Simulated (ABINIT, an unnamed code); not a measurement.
# Au (Gold): electron-phonon coupling, part 6 of 6

Aim: phonons of metallic Au (Gold) and how strongly they couple to the electrons.

ABINIT 10.8.3; DFT PBE, scalar-relativistic, plane waves, PseudoDojo norm-conserving pseudopotentials.

So far, electron-phonon coupling constant: step 10 (coupling on the Fermi surface) 0.201; step 11 (integration Gaussian, broadening 0.005 Ha) 0.184; step 12 (integration Gaussian, broadening 0.01 Ha) 0.198. Also logarithmic mean frequency weighted by the coupling (K): step 10 112; step 11 102; step 12 102.

The database entry behind the starting cell differs from later determinations by our own check (0.1 to 0.3 % short, probably kX units), so it need not match the best structure at ambient conditions.

## 14. The same in the unnamed code

A second program on the same cell, potentials, cutoff and meshes tests the implementation of the phonon response, not its convergence. Its couplings are summed in its own way.

This step: DFT PBE, scalar-relativistic, plane waves, PseudoDojo norm-conserving pseudopotentials (unnamed code).

Contents of input.yaml:

```yaml
crystal:
  lattice:
    - [0.0, 2.0776483797, 2.0776483797]
    - [2.0776483797, 0.0, 2.0776483797]
    - [2.0776483797, 2.0776483797, 0.0]
  atoms:
    - { symbol: Au, position: [0.0, 0.0, 0.0] }
kpoints:
  mp_grid: { grid: [12, 12, 12] }
hamiltonian:
  xc: pbe
  pseudopotentials: { kind: nc, accuracy: standard }
scf:
  occupations: { method: gaussian, width: 0.27211 }
output:
  eigenvalues: true
basis:
  ecutwfc: 870.764
phonons:
  method: dfpt
  qmesh: [4, 4, 4]
  temperatures: { t_max: 1000, t_step: 50 }
  qpath:
    path:
      - [[0.0, 0.0, 0.0], [0.5, 0.0, 0.5], [0.625, 0.25, 0.625]]
      - [[0.375, 0.375, 0.75], [0.0, 0.0, 0.0], [0.5, 0.5, 0.5], [0.5, 0.25, 0.75], [0.5, 0.0, 0.5]]
    npoints: 10
  electrical_resistivity: { temperatures: [77, 300], mesh: [24, 24, 24] }
```

Launch:

```sh
dft run input.yaml --threads 8 --pin off --max-ram 16384MiB --backend cpu --events-out ev --progress --plain --runs-dir out
```

Numbers of over 12 decimals in the logs are rounded to 6 here.

Output:

```text
Warning: basis.ecutwfc = 870.764 eV is below the records' recommended 1034.032677 eV, and the density's cutoff is lower with it unless basis.ecutrho_ratio is high enough to keep the records' density cutoff: compare with a run at a higher cutoff
Engine: dft, x86_64-unknown-linux-gnu
Pseudopotentials: kind: nc
Pseudopotential: Au, nc, valence charge 19, recommended cutoff 1034.032677 eV (normal), Au.nc.paw (PseudoDojo's, or run here from an input of PseudoDojo's; its table is named by hamiltonian.pseudopotentials.accuracy)
Functional definition: PBE
  parameter kappa = 0.804
  parameter beta = 0.066725
  exchange = pbe_x(kappa = kappa, mu = beta*pi^2/3)
  correlation = pbe_c(beta = beta)
Crystal: 1 atoms, lattice volume = 17.937 Å³
Basis set: ecut = 870.764 eV, 1037 PW (Γ), exchange–correlation on 60×60×60 points (8 copies of the dense FFT grid, shifted against one another)
Bands: 14, of which v1, the nominal top of the filled ones, is band 10 counted from 1 (9 counted from 0)
Symmetry: 48 space group operations
k-points: 72 of 1728
Non-local potential: Au, projectors of the file, l = 0: 2, l = 1: 2, l = 2: 2, l = 3: 1
Initial density: superposition of atomic densities (chi_scale 0.1, normalization cell)
Initial wavefunctions: pseudopotential atomic-orbital guess
Functional: x = pbe(κ = 0.804, μ = 0.219515), c = pbe(β = 0.066725)
SCF iter   1: F=—  HF=-4032.943510 eV  |F-HF|=—  |Δ(HF+E_count)|=         —  Δρ=6.66e-2  dr2=8.28e-1  ethr=3.10e-3  ⟨swp⟩=7.5  Hψ=7076  notcnv=0
preconditioner: auto → none  [metal: Δε(μ)=0.137 eV  Ē_g=15.098 eV  σ=0.272 eV  W_gap=0.28  n_scr=8 (ndim 8)  ℏωp=29.1 eV  f_vac=0.000  D(μ)=0.47/eV (n_scr^D=0)  sad-step TF]
SCF iter   2: F=—  HF=-4032.733453 eV  |F-HF|=—  |Δ(HF+E_count)|=   2.10e-1  Δρ=2.90e-2  dr2=1.48e-1  ethr=3.10e-3  ⟨swp⟩=2.0  Hψ=1737  notcnv=0  defer=4
SCF iter   3: F=—  HF=-4032.699258 eV  |F-HF|=—  |Δ(HF+E_count)|=   3.42e-2  Δρ=4.97e-3  dr2=3.46e-3  ethr=7.80e-4  ⟨swp⟩=2.4  Hψ=1436  notcnv=0  defer=4
SCF iter   4: F=—  HF=-4032.699763 eV  |F-HF|=—  |Δ(HF+E_count)|=   5.04e-4  Δρ=9.84e-4  dr2=7.40e-5  ethr=1.82e-5  ⟨swp⟩=2.3  Hψ=1745  notcnv=0  defer=4
SCF iter   5: F=—  HF=-4032.699770 eV  |F-HF|=—  |Δ(HF+E_count)|=   6.93e-6  Δρ=6.78e-5  dr2=4.13e-7  ethr=3.89e-7  ⟨swp⟩=2.1  Hψ=1780  notcnv=0  defer=4
SCF iter   6: F=—  HF=-4032.699770 eV  |F-HF|=—  |Δ(HF+E_count)|=   5.82e-7  Δρ=7.29e-6  dr2=2.73e-9  ethr=2.18e-9  ⟨swp⟩=3.2  Hψ=2077  notcnv=0  defer=4
SCF iter   7: F=—  HF=-4032.699770 eV  |F-HF|=—  |Δ(HF+E_count)|=   1.02e-9  Δρ=5.46e-7  dr2=2.01e-11  ethr=1.44e-11  ⟨swp⟩=2.5  Hψ=1773  notcnv=0  defer=4
SCF iter   8: F=-4032.699770 eV  HF=-4032.699770 eV  |F-HF|=0.00e0  |Δ(HF+E_count)|=  1.73e-11  Δρ=5.37e-8  dr2=3.68e-13  ethr=1.00e-12  ⟨swp⟩=12.4  Hψ=7097  notcnv=0
SCF 1 converged in 8 iterations: F = -4032.699770 eV  dr2 = 3.68e-13
NSCF: frozen V_eff on 72 k-points
NSCF: frozen V_eff on 163 k-points
DFPT response loops at q = (0, 0, 0) (fractional): preconditioner auto → Kerker (q_TF=auto, 2.755 Å⁻¹) (partly filled bands, converged f_vac=0.000); β = 1.00, the filter's whole step (`scf.mixing.beta` (0.50) is not read by the response loops under this deck's `scf.mixing.preconditioner`; to damp them name `kerker` or `kerker_dos`, under which they read `scf.mixing.beta`, and type it under 1.00, their step now; both keys bind the ground state too); Broyden in place of MSR1
NSCF: frozen V_eff on 1872 k-points
DFPT response loops at q = (0, 0, 0.25) (fractional): mixed as the last ones told, above
NSCF: frozen V_eff on 952 k-points
DFPT response loops at q = (0, 0, -0.5) (fractional): mixed as the last ones told, above
NSCF: frozen V_eff on 1020 k-points
DFPT response loops at q = (0, 0.25, 0.25) (fractional): mixed as the last ones told, above
NSCF: frozen V_eff on 3456 k-points
DFPT response loops at q = (0, 0.25, -0.5) (fractional): mixed as the last ones told, above
NSCF: frozen V_eff on 1872 k-points
DFPT response loops at q = (0, 0.25, -0.25) (fractional): mixed as the last ones told, above
NSCF: frozen V_eff on 560 k-points
DFPT response loops at q = (0, -0.5, -0.5) (fractional): mixed as the last ones told, above
NSCF: frozen V_eff on 1020 k-points
DFPT response loops at q = (0.25, -0.5, -0.25) (fractional): mixed as the last ones told, above
SCF iter   1: F=—  HF=-4032.943510 eV  |F-HF|=—  |Δ(HF+E_count)|=         —  Δρ=6.66e-2  dr2=8.28e-1  ethr=3.10e-3  ⟨swp⟩=7.5  Hψ=7076  notcnv=0
SCF iter   2: F=—  HF=-4032.733453 eV  |F-HF|=—  |Δ(HF+E_count)|=   2.10e-1  Δρ=2.90e-2  dr2=1.48e-1  ethr=3.10e-3  ⟨swp⟩=2.0  Hψ=1737  notcnv=0  defer=4
SCF iter   3: F=—  HF=-4032.699258 eV  |F-HF|=—  |Δ(HF+E_count)|=   3.42e-2  Δρ=4.97e-3  dr2=3.46e-3  ethr=7.80e-4  ⟨swp⟩=2.4  Hψ=1436  notcnv=0  defer=4
SCF iter   4: F=—  HF=-4032.699763 eV  |F-HF|=—  |Δ(HF+E_count)|=   5.04e-4  Δρ=9.84e-4  dr2=7.40e-5  ethr=1.82e-5  ⟨swp⟩=2.3  Hψ=1745  notcnv=0  defer=4
SCF iter   5: F=—  HF=-4032.699770 eV  |F-HF|=—  |Δ(HF+E_count)|=   6.93e-6  Δρ=6.78e-5  dr2=4.13e-7  ethr=3.89e-7  ⟨swp⟩=2.1  Hψ=1780  notcnv=0  defer=4
SCF iter   6: F=—  HF=-4032.699770 eV  |F-HF|=—  |Δ(HF+E_count)|=   5.82e-7  Δρ=7.29e-6  dr2=2.73e-9  ethr=2.18e-9  ⟨swp⟩=3.2  Hψ=2077  notcnv=0  defer=4
SCF iter   7: F=—  HF=-4032.699770 eV  |F-HF|=—  |Δ(HF+E_count)|=   1.02e-9  Δρ=5.46e-7  dr2=2.01e-11  ethr=1.44e-11  ⟨swp⟩=2.5  Hψ=1773  notcnv=0  defer=4
SCF iter   8: F=-4032.699770 eV  HF=-4032.699770 eV  |F-HF|=0.00e0  |Δ(HF+E_count)|=  1.73e-11  Δρ=5.48e-8  dr2=3.83e-13  ethr=1.00e-12  ⟨swp⟩=3.9  Hψ=2920  notcnv=0
SCF 2 converged in 8 iterations: F = -4032.699770 eV  dr2 = 3.83e-13
NSCF: frozen V_eff on 72 k-points
NSCF: frozen V_eff on 145 k-points
[...]
SCF converged after 8 iterations
Free energy (F): -4032.699770 eV
Harris-Foulkes:  -4032.699770 eV  (|F-HF|=0.00e0)
Internal energy: -4032.683944 eV  (E = F + TS)
E sigma→0 (E₀):  -4032.691857 eV
Entropy (-TS):   -0.015827 eV (-15.827 meV/atom)
Fermi energy:    19.270871 eV
--- Per-component energies (eV) ---
  E_band       = -228.684634
  E_kinetic    = 1157.413337
  E_local      = -2417.549917  (includes V_loc(G=0)·N_el)
  E_nonlocal   = 68.207046
  E_hartree    = 736.011123
  E_xc         = -708.936637
  E_vxc        = -508.777315  (∫ρ·V_xc dr)
  E_ewald      = -2867.828895
  E_smearing   = -0.015827  (= −TS)
  E_closure    = 0.000000  (closes the sum)
  Σ components = -4032.699770   (vs F -4032.699770, Δ=0.00e0)
--- Band table (eV; the first three rows and the last of 72) ---
  k-point 0: bands = [... 6 lower, 14.8880, 14.8880, 16.2760, 16.2760, 33.8511, 37.5559, 37.5559, 37.5559]
  k-point 1: bands = [... 6 lower, 14.9629, 14.9629, 16.2450, 16.2450, 34.0817, 36.1508, 37.8027, 37.8027]
  k-point 2: bands = [... 6 lower, 15.1141, 15.1141, 16.2314, 16.2314, 33.2023, 34.8665, 38.4047, 38.4047]
  k-point 71: bands = [... 6 lower, 14.4707, 16.1504, 17.6706, 23.7552, 25.4431, 25.4431, 28.4194, 41.4304]
--- Phonons (Γ-DFPT): 1 representative perturbation + reference (Σ response iterations 4) ---
  ASR residual: 1.043e-4 → 0.000e0 eV/Å²; symmetrization residual: 2.711e-20 eV/Å²
  ASR residual per site (eV/Å²): 1.04e-4
  Γ frequencies (cm⁻¹): 0.00 0.00 0.00
--- Phonons (arbitrary-q DFPT): 8 irreducible q on the 4×4×4 mesh ---
  q = [0.0000, 0.0000, 0.0000] (star 1, of the zone-centre solve; hermiticity 1.88e-24, symmetrization 7.80e-16): 0.00 0.00 0.00
  q = [0.0000, 0.0000, 0.2500] (star 8, 1 solved perturbation on 936 of 1728 k-point pairs; hermiticity 1.10e-12, symmetrization 1.50e-12, the responses' own estimated error 6.1e-8 eV/Å²): 33.53 33.53 94.10
  q = [0.0000, 0.0000, -0.5000] (star 4, 1 solved perturbation on 476 of 1728 k-point pairs; hermiticity 2.26e-13, symmetrization 8.17e-13, the responses' own estimated error 2.6e-7 eV/Å²): 53.73 53.73 138.54
  q = [0.0000, 0.2500, 0.2500] (star 6, 2 solved perturbations in 804 linear systems a pass and spin channel, the states on 510 of 1728 k-point pairs; hermiticity 9.42e-14, symmetrization 5.28e-13, the responses' own estimated error 2.7e-7 eV/Å²): 48.85 48.85 99.03
  q = [0.0000, 0.2500, -0.5000] (star 24, 2 solved perturbations in 2664 linear systems a pass and spin channel, the states on 1728 of 1728 k-point pairs; hermiticity 2.11e-10, symmetrization 2.14e-13, the responses' own estimated error 2.5e-7 eV/Å²): 62.75 75.68 123.35
  q = [0.0000, 0.2500, -0.2500] (star 12, 2 solved perturbations in 1446 linear systems a pass and spin channel, the states on 936 of 1728 k-point pairs; hermiticity 3.64e-14, symmetrization 5.21e-13, the responses' own estimated error 2.6e-7 eV/Å²): 49.17 76.82 115.20
  q = [0.0000, -0.5000, -0.5000] (star 3, 2 solved perturbations in 443 linear systems a pass and spin channel, the states on 280 of 1728 k-point pairs; hermiticity 7.60e-13, symmetrization 2.32e-13, the responses' own estimated error 2.4e-7 eV/Å²): 76.51 76.51 133.77
  q = [0.2500, -0.5000, -0.2500] (star 6, 2 solved perturbations in 772 linear systems a pass and spin channel, the states on 510 of 1728 k-point pairs; hermiticity 2.35e-13, symmetrization 6.39e-13, the responses' own estimated error 2.3e-7 eV/Å²): 72.65 104.01 104.01
  sum rule: each row above includes the acoustic sum rule's correction from the zone centre's row sums; it moved no ω² by more than (0.38 cm⁻¹)²
  mesh force constants: q→R imaginary residual 0.00e0; ASR residual 1.043e-4 → 0.000e0 eV/Å²; symmetrization residual 5.329e-15 eV/Å²
  interpolated dispersion: 62 rows × 3 modes
  density of states and harmonic sums: on the 28×28×28 q-mesh, interpolated from the force constants of a 4×4×4 supercell (no non-analytic term)
  largest difference from the sums on the solved wave vectors: F 1.53e-2 eV, S 1.93e-5 and C_V 4.06e-6 eV/K
  zero-point energy: 0.014738 eV/cell   skipped modes (ω ≤ 0): 3   left out of the sums: 4.56e-5 of the cell's modes: C_V's classical limit lies that fraction below 3 k_B per atom; for a crystal, a wire or a layer, F and S can be off by more, and a phonons.interpolated_qmesh denser along its periods is the remedy for the sampling
--- Electrical resistivity: potentials and phonons of a 4×4×4 supercell ---
  scattering by harmonic phonons alone, with no dipole-dipole term; scattering by other electrons, impurities, surfaces and spin disorder is left out, and so is spin–orbit coupling
  the resistivity is that of a variational response, whose dependence on the energy is improved iteratively
  at the Fermi level of each mesh (of a tensor a third of its trace):
           mesh   spin    states/(eV spin)  plasma energy (eV)         λ      λ_tr    ħω_log (meV)
       24×24×24                     0.1461              8.7257    0.1964    0.1966           8.357
       12×12×12                     0.1465              8.7177    0.1959    0.2012           8.312
          6×6×6                     0.1570              8.9685    0.1984    0.2071           8.233
  resistivity on the deck's mesh, µΩ·cm:
     T (K)       trace/3  mesh converged            xx            yy            zz    lowest order   relaxation time
     77.00     6.4439e-1             yes     6.4439e-1     6.4439e-1     6.4439e-1       6.8312e-1         6.4034e-1
    300.00      2.9595e0             yes      2.9595e0      2.9595e0      2.9595e0        3.0782e0          2.9779e0
  mean free path at 77 K (of a tensor a third of its trace): 142 nm by what each carries, 135 by the Fermi surface alone
  Hall coefficient in a weak field at 77 K (a third of the trace): -8.208e-11 m³/C (as a tensor it moves by 0.2 % between the two finest meshes); by each state's relaxation time: -7.911e-11 m³/C; by a constant relaxation time: -8.467e-11 m³/C
  mean free path at 300 K (of a tensor a third of its trace): 30.4 nm by what each carries, 29.3 by the Fermi surface alone
  Hall coefficient in a weak field at 300 K (a third of the trace): -8.083e-11 m³/C (as a tensor it moves by 0.8 % between the two finest meshes); by each state's relaxation time: -7.889e-11 m³/C; by a constant relaxation time: -8.524e-11 m³/C
  the resistivity times a path that all electrons share, by the Fermi surface of the deck's mesh alone (a third of the trace): 8.668e-16 Ω·m²
  not converged in the mesh (λ_tr): between neighbouring meshes, the two finest first, λ moves by 0.26 % and 1.28 %, λ_tr by 2.37 % and 2.92 % and the resistivity by up to 0.80 % and 2.91 %; an estimate, no bound, puts it up to 2.2e-7 % above the Boltzmann equation's exact value after up to 3 iterations (at most 30 are made, fewer where the estimate is under 1.0e-6 % of each spin channel's own resistivity)
  vibrations of 64 cells: unjudged by the run; compare a larger repeat
  the changes of the potential over all sites missed a rigid shift's by 0.00 % (the site terms' by 0.00 %)
  at the force constants' own smearing the fine mesh and the k-points of their solves give squared frequencies that differ by 3.7 % of the larger at the most, at (0, 0.25, -0.5)
```

The job ended after 53 s (8 threads of INTEL XEON PLATINUM 8581C at 2.30GHz (Emerald Rapids), shared host; peak memory 2.6 GiB).

This step gave:

```yaml
sum_rule_residual_before_enforcement: 1.04e-4 eV/Å²
mean_frequency: 79.2 cm⁻¹
debye_temperature_second_moment: 158 K
logarithmic_mean_frequency: 72.9 cm⁻¹
electron_phonon_coupling_constant: 0.1964
logarithmic_mean_frequency_weighted_by_the_coupling: 97 K
lowest_mode_on_the_q_mesh_acoustic_ones_at_the_zone_centre_apart: 33.53 cm⁻¹
zero_point_energy_per_atom: 14.74 meV
vibrational_entropy_at_300_k: 51.35 J/(mol atoms K)
```

The alpha^2 F by phonon energy; read off at these points:

```tsv
phonon energy (meV)	alpha^2 F
0.50	1.0e-4
1.00	0.00125
1.50	0.00240
2.00	0.00345
2.50	0.00480
3.00	0.00630
3.50	0.00819
4.00	0.0108
4.50	0.0142
5.00	0.0186
5.50	0.0249
6.00	0.0351
6.50	0.0550
7.00	0.0857
7.50	0.110
8.00	0.138
8.50	0.154
9.00	0.157
9.50	0.0849
10.00	0.0782
10.50	0.0763
11.00	0.0723
11.50	0.0661
12.00	0.0566
12.50	0.0458
13.00	0.0107
13.50	0.0329
14.00	0.0630
14.50	0.113
15.00	0.115
15.24	0.117
15.50	0.0844
16.00	0.0527
16.50	0.0240
17.00	0.00434
```

## 15. The two compared: ABINIT PseudoDojo and the unnamed code, PseudoDojo

Numbers from this step:

| Property | Result |
| --- | --- |
| root-mean-square difference | 0.09 cm⁻¹ |
| largest difference | 0.12 cm⁻¹ |
| root-mean-square difference on the path | 0.1 cm⁻¹ |
| largest difference on the path | 0.1 cm⁻¹ |

The 12 of 21 modes that differ most. Frequencies side by side:

```tsv
q (reciprocal lattice)	mode	ABINIT PseudoDojo (cm⁻¹)	unnamed code, PseudoDojo (cm⁻¹)
0.25 0 0	1	33.65	33.53
0.25 0 0	2	33.65	33.53
0.5 0 0	1	53.82	53.73
0.5 0 0	2	53.82	53.73
0.25 0.25 0	1	48.95	48.85
0.25 0.25 0	2	48.95	48.85
-0.25 0.25 0	2	76.92	76.82
0.5 0.5 0	1	76.61	76.51
0.5 0.5 0	2	76.61	76.51
0.5 0.5 0	3	133.9	133.8
-0.25 0.5 0.25	2	104.1	104
-0.25 0.5 0.25	3	104.1	104
```

The two runs side by side. Further quantities:

```tsv
quantity	ABINIT PseudoDojo	unnamed code, PseudoDojo
λ	0.2006	0.196
ω_log (K)	112.3	97
```

The interpolated bands of the two lie on top of each other.

At the solved wavevectors the largest difference (acoustic modes at Γ apart) is 0.09 % of the highest mode; λ differs by 2.3 %.

## 16. What came out

```json
{"space group after relaxation": "Fm-3m", "volume per atom": "17.9 Å³", "q mesh": "4×4×4", "lowest mode on the q mesh (acoustic ones at the zone centre apart)": "33.6 cm⁻¹", "zero-point energy per atom": "14.8 meV", "heat capacity at 300 K": "24.6 J/(mol atoms K)", "vibrational entropy at 300 K": "51.3 J/(mol atoms K)", "electron-phonon coupling constant": "0.201", "logarithmic mean frequency weighted by the coupling": "112.3 K", "density of states at the Fermi level": "0.294 states/eV/cell", "imaginary modes on the q mesh": "none", "largest difference from the unnamed code, PseudoDojo": "0.12 cm⁻¹"}
```

The electron-phonon coupling of Au (Gold) is weak, λ = 0.20 with ω_log = 112 K; the meshes were not tested. Au (Gold) is dynamically stable on the 4×4×4 mesh; its spectrum reaches 139 cm⁻¹. The base run prints -1.6 GPa, mostly the error of a finite basis; the relaxation, with a smoothed and higher cutoff, had brought the cell to rest. An error of this size shows a cutoff that is short for these files. λ is 0.20 by tetrahedra on the dense mesh and 0.20 by the unnamed code's sums without a broadening; neither is converged in the meshes. ABINIT PseudoDojo and the unnamed code, PseudoDojo agree to 0.12 cm⁻¹ (0.09 % of the highest mode compared) on all solved modes but the acoustic ones at Γ. These are harmonic frequencies at zero temperature: anharmonic shifts and linewidths and thermal expansion are left out. Spin-orbit coupling is left out, which can matter for the heavy elements here. In a metal the frequencies hang on the k mesh and the smearing, most of all near Kohn anomalies. The unnamed code warns that the cutoff lies 16 % under the one recommended for these files; agreement at one cutoff is not convergence.

[Host names and launcher messages were left out of these logs when they were recorded.]

[Logs are printed without paths, hosts, clocks, repeated set-up lines and the standing remarks that a program may print on its own settings, such as how far it seeks lower states.]

[Hosts, paths, dates, database ids (printed as entryN), source tags and the programs' standing remarks are cut or masked in the printed files.]
